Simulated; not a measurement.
# Optical response of a layer of GeSe

Aim: how much light one layer of GeSe absorbs, and at which energies.

Method: DFT, PBE, plane-wave PAW, default files, scalar-relativistic, independent-particle optical response without local fields.

## Step 1: The starting structure

The cell holds 4 atoms: 2 Se and 2 Ge. Cell: a = 4.380 Å, b = 3.820 Å, c = 29.368 Å, α = 90.0°, β = 90.0°, γ = 90.0°. It derives from GeSe. One layer cut from layered GeSe. Vacuum lies along c. The height across the vacuum is the one that the program set for its solve, not the one typed.

## Step 2: Relaxation

The structure was built or cut out here, so it is relaxed before any spectrum is computed.

This step: DFT, PBE, plane-wave PAW, default files, scalar-relativistic, relaxation.

Contents of input.yaml:

```yaml
crystal:
  lattice:
    - [4.38, 0.0, 0.0]
    - [0.0, 3.82, 0.0]
    - [0.0, 0.0, 18.78382]
  atoms:
    - { symbol: Se, position: [0.0, 0.0, 0.44140808] }
    - { symbol: Se, position: [0.5, 0.5, 0.55859192] }
    - { symbol: Ge, position: [0.891, 0.0, 0.57410154] }
    - { symbol: Ge, position: [0.391, 0.5, 0.42589846] }
  periodic: [true, true, false]
kpoints:
  mp_grid: { grid: [6, 7, 1] }
scf:
  occupations: { method: fermi_dirac, width: 0.05 }
hamiltonian:
  xc: pbe
  pseudopotentials: { kind: paw }
output:
  forces: true
  stress: true
relax:
  f_tol: 0.02
  max_steps: 50
  cell: {}
```

Started as:

```console
> dft run input.yaml --threads 4 --pin off --max-ram 8192MiB --backend cpu --events-out ev --progress --plain --runs-dir out
```

Numbers of over 12 decimals in the logs are rounded to 6 here.

Output:

```text
Warning: crystal.periodic: the lattice vector that does not repeat stood 0.000° off the slab's normal, 18.784 Å along it as the deck builds it. The run solves the slab on a vector along the normal, 29.368 Å long, with every atom where it was (on the deck's vector they left 16.00 Å outside them, and the widest stretch free of ions among them is 2.20 Å). A fractional position that the run reports is one of the run's ce [...]
crystal.periodic: the lattice vector that does not repeat stood 0.000° off the slab's normal, 18.784 Å along it as the deck builds it. The run solves the slab on a vector along the normal, 29.368 Å long, with every atom where it was (on the deck's vector they left 16.00 Å outside them, and the widest stretch free of ions among them is 2.20 Å). A fractional position that the run reports is one of the run's cell, which [...]
Engine: dft, aarch64-unknown-linux-gnu
Pseudopotentials: kind: paw
Pseudopotential: Se, paw, valence charge 16, recommended cutoff 420 eV (normal), Se.paw
Pseudopotential: Ge, paw, valence charge 14, recommended cutoff 420 eV (normal), Ge.paw
Functional definition: PBE
  parameter kappa = 0.804
  parameter beta = 0.066725
  exchange = pbe_x(kappa = kappa, mu = beta*pi^2/3)
  correlation = pbe_c(beta = beta)
Crystal: 4 atoms, lattice volume = 491.368 Å³
Basis set: ecut = 420 eV, 9685 PW (Γ), exchange–correlation on 60×54×400 points (8 copies of the dense FFT grid, shifted against one another)
Bands: 36, of which v1, the nominal top of the filled ones, is band 30 counted from 1 (29 counted from 0)
Symmetry: 4 space group operations
Space group: Pmn21 (ITA 31), of the structure as read, at distance tolerance 7.9e-5 Å
k-points: 16 of 42 (time reversal used)
Non-local potential: Se, projectors of the file, l = 0: 2, l = 1: 2, l = 2: 3, l = 3: 1
Non-local potential: Ge, projectors of the file, l = 0: 2, l = 1: 2, l = 2: 3, l = 3: 1
PAW form: soft (Blöchl's): semilocal exchange-correlation on the pseudo side does not see the compensation charge
PAW one-centre angular grid: Se, 590 points (default); XC on 64 Gauss nodes
PAW one-centre angular grid: Ge, 590 points (default); XC on 64 Gauss nodes
Initial density: superposition of atomic densities (neutral atoms: chi_scale 0, normalization atom), corrected by the library's trained network
Initial wavefunctions: pseudopotential atomic-orbital guess
Functional: x = pbe(κ = 0.804, μ = 0.219515), c = pbe(β = 0.066725)
SCF iter   1: F=—  HF=-19528.841563 eV  |F-HF|=—  |Δ(HF+E_count)|=         —  Δρ=9.23e-4  dr2=7.02e-3  ethr=1.77e-3  ⟨swp⟩=10.1  Hψ=2856  notcnv=0
preconditioner: auto → Resta (q_TF=auto, 1.922 Å⁻¹)  ε∞=1.7  [insulator: Δε(μ)=1.200 eV  Ē_g=8.963 eV  σ=0.050 eV  W_gap=1.00  n_scr=56 (ndim 8)  ℏωp=7.5 eV  f_vac=0.775  D(μ)=0.00/eV (n_scr^D=0)  ε∞_Penn≈1.7  vacuum switching on, ρ_ref=5.8e-3 e/Å³]
SCF iter   2: F=—  HF=-19528.837815 eV  |F-HF|=—  |Δ(HF+E_count)|=   3.75e-3  Δρ=4.11e-4  dr2=1.34e-3  ethr=1.17e-5  ⟨swp⟩=3.9  Hψ=1653  notcnv=0  defer=19
SCF iter   3: F=—  HF=-19528.838173 eV  |F-HF|=—  |Δ(HF+E_count)|=   3.57e-4  Δρ=1.66e-4  dr2=2.35e-4  ethr=2.23e-6  ⟨swp⟩=3.1  Hψ=995  notcnv=0  defer=19
SCF iter   4: F=—  HF=-19528.838182 eV  |F-HF|=—  |Δ(HF+E_count)|=   9.79e-6  Δρ=5.38e-5  dr2=2.82e-5  ethr=3.91e-7  ⟨swp⟩=2.5  Hψ=913  notcnv=0  defer=19
SCF iter   5: F=—  HF=-19528.838051 eV  |F-HF|=—  |Δ(HF+E_count)|=   1.31e-4  Δρ=2.26e-5  dr2=3.34e-6  ethr=4.69e-8  ⟨swp⟩=4.0  Hψ=1257  notcnv=0  defer=19
SCF iter   6: F=—  HF=-19528.838053 eV  |F-HF|=—  |Δ(HF+E_count)|=   1.46e-6  Δρ=6.87e-6  dr2=1.77e-7  ethr=5.57e-9  ⟨swp⟩=3.2  Hψ=916  notcnv=0  defer=19
SCF iter   7: F=-19528.838053 eV  HF=-19528.838053 eV  |F-HF|=2.95e-8  |Δ(HF+E_count)|=   6.57e-7  Δρ=1.42e-6  dr2=8.17e-9  ethr=1.67e-10  ⟨swp⟩=6.1  Hψ=2352  notcnv=0
SCF 1 converged in 7 iterations: F = -19528.838053 eV  dr2 = 8.17e-9
  greatest PAW one-centre occupation: 1.000 electrons in one spin orbital (limit 2), on the Se atom at site 1 (counted from 0), in its partial waves of l = 2
relax step   1: F+E_penalty+E_count = -19528.83805330 eV  Δ(F+E_penalty+E_count) = +0.000e0 eV  max|allowed force component| = 2.194e-1 eV/Å  Δτ_max = 0.0000 Å  P = +1.563 N/m  Ω = 491.368 Å³  fix = [c, alpha, beta]  reactions: c +0.000 N/m  (7 SCF iters, dr2 threshold 1.00e-7 eV, accepted)
Crystal: 4 atoms, lattice volume = 508.973 Å³
Basis set: ecut = 420 eV, 9981 PW (Γ), exchange–correlation on 60×54×400 points (8 copies of the dense FFT grid, shifted against one another)
Initial density: handed on by an earlier stage of this run
Initial wavefunctions: those handed on with the density
iter 1 solved again at ethr=3.64e-5 eV; its pass at ethr=3.10e-3 eV (dr2=2.18e-2 eV) is discarded
SCF iter   1: F=—  HF=-19528.912120 eV  |F-HF|=—  |Δ(HF+E_count)|=         —  Δρ=2.30e-3  dr2=2.18e-2  ethr=3.64e-5  ⟨swp⟩=2.1  Hψ=3271  notcnv=0
preconditioner: auto → Resta (q_TF=auto, 1.910 Å⁻¹)  ε∞=1.7  [insulator: Δε(μ)=1.485 eV  Ē_g=8.848 eV  σ=0.050 eV  W_gap=1.00  n_scr=60 (ndim 8)  ℏωp=7.4 eV  f_vac=0.778  D(μ)=0.00/eV (n_scr^D=0)  ε∞_Penn≈1.7  vacuum switching on, ρ_ref=5.7e-3 e/Å³]
SCF iter   2: F=—  HF=-19528.909468 eV  |F-HF|=—  |Δ(HF+E_count)|=   2.65e-3  Δρ=1.15e-3  dr2=4.13e-3  ethr=3.64e-5  ⟨swp⟩=2.1  Hψ=739  notcnv=0
SCF iter   3: F=—  HF=-19528.909573 eV  |F-HF|=—  |Δ(HF+E_count)|=   1.05e-4  Δρ=2.76e-4  dr2=7.92e-4  ethr=6.89e-6  ⟨swp⟩=3.1  Hψ=877  notcnv=0
SCF iter   4: F=—  HF=-19528.909438 eV  |F-HF|=—  |Δ(HF+E_count)|=   1.35e-4  Δρ=5.54e-5  dr2=1.07e-5  ethr=1.32e-6  ⟨swp⟩=2.8  Hψ=828  notcnv=0
SCF iter   5: F=—  HF=-19528.909325 eV  |F-HF|=—  |Δ(HF+E_count)|=   1.14e-4  Δρ=1.40e-5  dr2=5.88e-7  ethr=1.79e-8  ⟨swp⟩=3.1  Hψ=1087  notcnv=0
SCF iter   6: F=-19528.909325 eV  HF=-19528.909325 eV  |F-HF|=7.50e-8  |Δ(HF+E_count)|=   5.36e-7  Δρ=3.04e-6  dr2=4.47e-8  ethr=6.67e-10  ⟨swp⟩=6.0  Hψ=2418  notcnv=0
SCF 2 converged in 6 iterations: F = -19528.909325 eV  dr2 = 4.47e-8
relax step   2: F+E_penalty+E_count = -19528.90932531 eV  Δ(F+E_penalty+E_count) = -7.127e-2 eV  max|allowed force component| = 1.123e-1 eV/Å  Δτ_max = 0.0934 Å  P = +0.286 N/m  Ω = 508.973 Å³  energy of the carried Pulay correction = -3.926e-4 eV  fix = [c, alpha, beta]  reactions: c +0.000 N/m  (6 SCF iters, dr2 threshold 4.00e-7 eV, accepted)
Crystal: 4 atoms, lattice volume = 514.085 Å³
Basis set: ecut = 420 eV, 10037 PW (Γ), exchange–correlation on 60×54×400 points (8 copies of the dense FFT grid, shifted against one another)
iter 1 solved again at ethr=7.92e-5 eV; its pass at ethr=3.10e-3 eV (dr2=4.75e-2 eV) is discarded
SCF iter   1: F=—  HF=-19528.908519 eV  |F-HF|=—  |Δ(HF+E_count)|=         —  Δρ=3.46e-3  dr2=4.28e-2  ethr=7.92e-5  ⟨swp⟩=2.2  Hψ=3075  notcnv=0
preconditioner: auto → Resta (q_TF=auto, 1.907 Å⁻¹)  ε∞=1.7  [insulator: Δε(μ)=1.307 eV  Ē_g=8.769 eV  σ=0.050 eV  W_gap=1.00  n_scr=60 (ndim 8)  ℏωp=7.3 eV  f_vac=0.779  D(μ)=0.00/eV (n_scr^D=0)  ε∞_Penn≈1.7  vacuum switching on, ρ_ref=5.6e-3 e/Å³]
SCF iter   2: F=—  HF=-19528.905130 eV  |F-HF|=—  |Δ(HF+E_count)|=   3.39e-3  Δρ=1.79e-3  dr2=9.11e-3  ethr=7.13e-5  ⟨swp⟩=2.1  Hψ=794  notcnv=0
SCF iter   3: F=—  HF=-19528.906050 eV  |F-HF|=—  |Δ(HF+E_count)|=   9.20e-4  Δρ=4.19e-4  dr2=1.71e-3  ethr=1.52e-5  ⟨swp⟩=3.4  Hψ=1065  notcnv=0
SCF iter   4: F=—  HF=-19528.905731 eV  |F-HF|=—  |Δ(HF+E_count)|=   3.18e-4  Δρ=7.62e-5  dr2=1.96e-5  ethr=2.85e-6  ⟨swp⟩=3.2  Hψ=1153  notcnv=0
SCF iter   5: F=—  HF=-19528.905643 eV  |F-HF|=—  |Δ(HF+E_count)|=   8.90e-5  Δρ=2.40e-5  dr2=3.75e-6  ethr=3.26e-8  ⟨swp⟩=3.2  Hψ=1063  notcnv=0
SCF iter   6: F=-19528.905643 eV  HF=-19528.905643 eV  |F-HF|=2.01e-7  |Δ(HF+E_count)|=   8.15e-8  Δρ=6.89e-6  dr2=2.49e-7  ethr=6.67e-10  ⟨swp⟩=4.6  Hψ=2804  notcnv=0
SCF 3 converged in 6 iterations: F = -19528.905643 eV  dr2 = 2.49e-7
  greatest PAW one-centre occupation: 1.000 electrons in one spin orbital (limit 2), on the Se atom at site 0 (counted from 0), in its partial waves of l = 2
relax step   3: F+E_penalty+E_count = -19528.90564280 eV  Δ(F+E_penalty+E_count) = +3.683e-3 eV  max|allowed force component| = 1.540e-1 eV/Å  Δτ_max = 0.1572 Å  P = -0.380 N/m  Ω = 514.085 Å³  energy of the carried Pulay correction = -5.041e-4 eV  fix = [c, alpha, beta]  (6 SCF iters, dr2 threshold 4.00e-7 eV, rejected (line search))
[...]
relax step   4: F+E_penalty+E_count = -19528.92574000 eV  Δ(F+E_penalty+E_count) = -1.641e-2 eV  max|allowed force component| = 2.868e-2 eV/Å  Δτ_max = 0.0667 Å  P = -0.044 N/m  Ω = 510.034 Å³  energy of the carried Pulay correction = -4.158e-4 eV  fix = [c, alpha, beta]  reactions: c -0.000 N/m  (10 SCF iters, accepted)
[...]
relax step   5: F+E_penalty+E_count = -19528.93265750 eV  Δ(F+E_penalty+E_count) = -6.917e-3 eV  max|allowed force component| = 1.983e-2 eV/Å  Δτ_max = 0.0434 Å  P = +0.035 N/m  Ω = 502.602 Å³  energy of the carried Pulay correction = -2.521e-4 eV  fix = [c, alpha, beta]  reactions: c -0.000 N/m  (6 SCF iters, dr2 threshold 5.91e-8 eV, accepted)
[...]
relax step   6: F+E_penalty+E_count = -19528.93369499 eV  Δ(F+E_penalty+E_count) = -1.037e-3 eV  max|allowed force component| = 2.365e-2 eV/Å  Δτ_max = 0.0180 Å  P = -0.108 N/m  Ω = 500.634 Å³  energy of the carried Pulay correction = -2.084e-4 eV  fix = [c, alpha, beta]  reactions: c -0.000 N/m  (6 SCF iters, dr2 threshold 1.70e-8 eV, accepted)
[...]
relax step   7: F+E_penalty+E_count = -19528.93386610 eV  Δ(F+E_penalty+E_count) = -1.711e-4 eV  max|allowed force component| = 1.994e-2 eV/Å  Δτ_max = 0.0072 Å  P = +0.042 N/m  Ω = 498.738 Å³  energy of the carried Pulay correction = -1.661e-4 eV  fix = [c, alpha, beta]  reactions: c +0.000 N/m  (5 SCF iters, dr2 threshold 3.50e-8 eV, accepted)
[...]
relax step   8: F+E_penalty+E_count = -19528.93399804 eV  Δ(F+E_penalty+E_count) = -1.319e-4 eV  max|allowed force component| = 3.409e-4 eV/Å  Δτ_max = 0.0031 Å  P = +0.003 N/m  Ω = 499.209 Å³  energy of the carried Pulay correction = -1.766e-4 eV  fix = [c, alpha, beta]  reactions: c +0.000 N/m  (5 SCF iters, dr2 threshold 8.23e-9 eV, accepted)
Initial wavefunctions: pseudopotential atomic-orbital guess (no wavefunctions were taken with the density)
iter 1 solved again at ethr=2.21e-7 eV; its pass at ethr=3.10e-3 eV (dr2=1.33e-4 eV) is discarded
SCF iter   1: F=—  HF=-19528.908088 eV  |F-HF|=—  |Δ(HF+E_count)|=         —  Δρ=4.21e-4  dr2=2.37e-5  ethr=2.21e-7  ⟨swp⟩=5.5  Hψ=4642  notcnv=0
preconditioner: auto → Resta (q_TF=auto, 1.917 Å⁻¹)  ε∞=1.7  [insulator: Δε(μ)=1.361 eV  Ē_g=8.839 eV  σ=0.050 eV  W_gap=1.00  n_scr=60 (ndim 8)  ℏωp=7.4 eV  f_vac=0.777  D(μ)=0.00/eV (n_scr^D=0)  ε∞_Penn≈1.7  vacuum switching on, ρ_ref=5.7e-3 e/Å³]
SCF iter   2: F=—  HF=-19528.925393 eV  |F-HF|=—  |Δ(HF+E_count)|=   1.73e-2  Δρ=2.11e-4  dr2=5.60e-6  ethr=3.96e-8  ⟨swp⟩=3.1  Hψ=934  notcnv=0
SCF iter   3: F=—  HF=-19528.933275 eV  |F-HF|=—  |Δ(HF+E_count)|=   7.88e-3  Δρ=5.15e-5  dr2=1.05e-6  ethr=9.34e-9  ⟨swp⟩=3.8  Hψ=915  notcnv=0
SCF iter   4: F=—  HF=-19528.934124 eV  |F-HF|=—  |Δ(HF+E_count)|=   8.49e-4  Δρ=9.68e-6  dr2=1.07e-7  ethr=1.75e-9  ⟨swp⟩=3.8  Hψ=1045  notcnv=0
SCF iter   5: F=—  HF=-19528.934181 eV  |F-HF|=—  |Δ(HF+E_count)|=   5.68e-5  Δρ=2.25e-6  dr2=1.18e-8  ethr=1.78e-10  ⟨swp⟩=3.9  Hψ=1238  notcnv=0
SCF iter   6: F=—  HF=-19528.934188 eV  |F-HF|=—  |Δ(HF+E_count)|=   6.90e-6  Δρ=4.82e-7  dr2=1.14e-9  ethr=1.97e-11  ⟨swp⟩=3.6  Hψ=1175  notcnv=0
SCF iter   7: F=—  HF=-19528.934188 eV  |F-HF|=—  |Δ(HF+E_count)|=   3.45e-7  Δρ=8.63e-8  dr2=4.87e-11  ethr=1.90e-12  ⟨swp⟩=3.2  Hψ=974  notcnv=0
SCF iter   8: F=-19528.934188 eV  HF=-19528.934188 eV  |F-HF|=5.89e-10  |Δ(HF+E_count)|=   1.56e-8  Δρ=1.94e-8  dr2=2.47e-12  ethr=1.00e-12  ⟨swp⟩=8.5  Hψ=3031  notcnv=0
SCF 9 converged in 8 iterations: F = -19528.934188 eV  dr2 = 2.47e-12
relax step   9: F+E_penalty+E_count = -19528.93418791 eV  Δ(F+E_penalty+E_count) = -1.899e-4 eV  max|allowed force component| = 3.212e-4 eV/Å  Δτ_max = 0.0000 Å  P = +0.004 N/m  Ω = 499.209 Å³  fix = [c, alpha, beta]  reactions: c +0.000 N/m  stress off target by 8.78e-3 N/m on what of the cell is left free  SCF on the basis re-selected at this cell (its energy is not comparable with the rows above)  (8 SCF iters)
basis re-selected at this cell: Δ(F+E_penalty+E_count) = -1.899e-4 eV, ΔP = +0.001 N/m vs the last step (what re-selecting the basis moved, of the pressure what is left beyond the Pulay correction that the steps carried, after the strain that the cell walked since its last selection, with what the two solves' SCF thresholds leave and, on support functions, any second-order correction that the steps lacked; it is no m [...]
SCF converged after 8 iterations
Free energy (F): -19528.934188 eV
Harris-Foulkes:  -19528.934188 eV  (|F-HF|=5.89e-10)
Internal energy: -19528.934188 eV  (E = F + TS)
E sigma→0 (E₀):  -19528.934188 eV
Entropy (-TS):   -0.000000 eV (-0.000 meV/atom)
Fermi energy:    -4.040398 eV
--- Per-component energies (eV) ---
  E_band       = -1826.007715
  E_kinetic    = 453.652383
  E_local      = -120731.918545  (includes V_loc(G=0)·N_el)
  E_nonlocal   = -363.464986
  E_hartree    = 59653.698281
  E_xc         = -357.898573
  E_vxc        = -322.719278  (∫ρ·V_xc dr)
  E_paw        = -7851.977620  (= ΣΔE_a)
  E_vpaw       = -168.953208  (= ΣTr[D̂ρ^β])
  E_aug_tail   = -0.000612  (compensation charges beyond the density's cutoff)
  E_ewald      = 49668.975485
  E_smearing   = -0.000000  (= −TS)
  E_closure    = 0.000000  (closes the sum)
  Σ components = -19528.934188   (vs F -19528.934188, Δ=0.00e0)
--- Forces (eV/Å), atoms counted from 1 ---
  atom   1  Se     0.00017574    -0.00000000     0.00016350
  atom   2  Se     0.00017574    -0.00000000    -0.00016350
  atom   3  Ge    -0.00017571     0.00000000     0.00032119
  atom   4  Ge    -0.00017571     0.00000000    -0.00032119
  max |Σ_I F_I| component: 5.67e-8 eV/Å
--- 2D stress c σ (N/m, compression-positive) ---
        0.008784      -0.000000      -0.000000
       -0.000000      -0.000301       0.000000
       -0.000000       0.000000       0.000000
  P = ½ c Tr σ = 0.0042 N/m
--- Relaxed structure (8 steps of the walk, 7 accepted, 1 SCFs on fresh bases) ---
  F+E_penalty+E_count = -19528.93418791 eV   max|allowed force component| = 3.212e-4 eV/Å   (the final SCF, on the basis selected at the relaxed cell)
  cell:  # Å, volume = 499.2089 Å³
    - [4.277405, -9.804848084372381e-18, 0]
    - [-8.551260201438926e-18, 3.974046, 0]
    - [0, 0, 29.367640]
  atoms:
    - { symbol: Se, position: [-0.011273, 0, 0.275471] }
    - { symbol: Se, position: [0.488727, 0.500000, 0.364138] }
    - { symbol: Ge, position: [0.902273, 0, 0.361003] }
    - { symbol: Ge, position: [0.402273, 0.500000, 0.278607] }
```

The job ended after 43 s (4 threads of Arm Neoverse V2, shared host; peak memory 0.84 GiB).

With the open boundary the program solves in a cell lengthened to 29.4 Å along the normal; volumes below are of that cell.

Step by step:

```csv
step,energy less that of the first step (eV),largest force component (eV/Å),volume (Å³)
1,0.0000,0.2194,491.37
2,-0.0713,0.1123,508.97
3,-0.0676,0.1540,514.09
4,-0.0877,0.0287,510.03
5,-0.0946,0.0198,502.60
6,-0.0956,0.0237,500.63
7,-0.0958,0.0199,498.74
8,-0.0959,0.0003,499.21
9*,-0.0961,0.0003,499.21
```

Relaxation steps marked * repeat the geometry before them on a plane-wave basis chosen anew for their cell, so energy and pressure can jump there. Relaxation step 3 was tried and not accepted.

Forces are held to the 4 operations that the run works with; a distortion that breaks them can't arise in this run.

```csv
cell as run,before,after,change
a (Å),4.380,4.277,-2.3 %
b (Å),3.820,3.974,+4.0 %
```

The atoms that moved most (Å, along periodic axes as changes of fractional coordinates times the final cell, across vacuum about the mean position):

```csv
atom,dx,dy,dz,length
Se2,-0.048,0.000,0.201,0.207
Se1,-0.048,0.000,-0.201,0.207
Ge3,0.048,0.000,-0.182,0.188
Ge4,0.048,0.000,0.182,0.188
```

The relaxed structure:

```xyz
4
Lattice="4.2774 0.0000 0.0000 0.0000 3.9740 0.0000 0.0000 0.0000 29.3676" Properties=species:S:1:pos:R:3
Se   -0.0482    0.0000    8.0899
Se    2.0905    1.9870   10.6939
Ge    3.8594    0.0000   10.6018
Ge    1.7207    1.9870    8.1820
```

The relaxation ends with a largest force component of 3.2e-4 eV/Å.

(Continued in part 2 of 2.)

[Logs are printed without paths, hosts, clocks, repeated set-up lines and the standing remarks that a program may print on its own settings, such as how far it seeks lower states.]

[Hosts, paths, dates, database ids (printed as entryN), source tags and the programs' standing remarks are cut or masked in the printed files.]
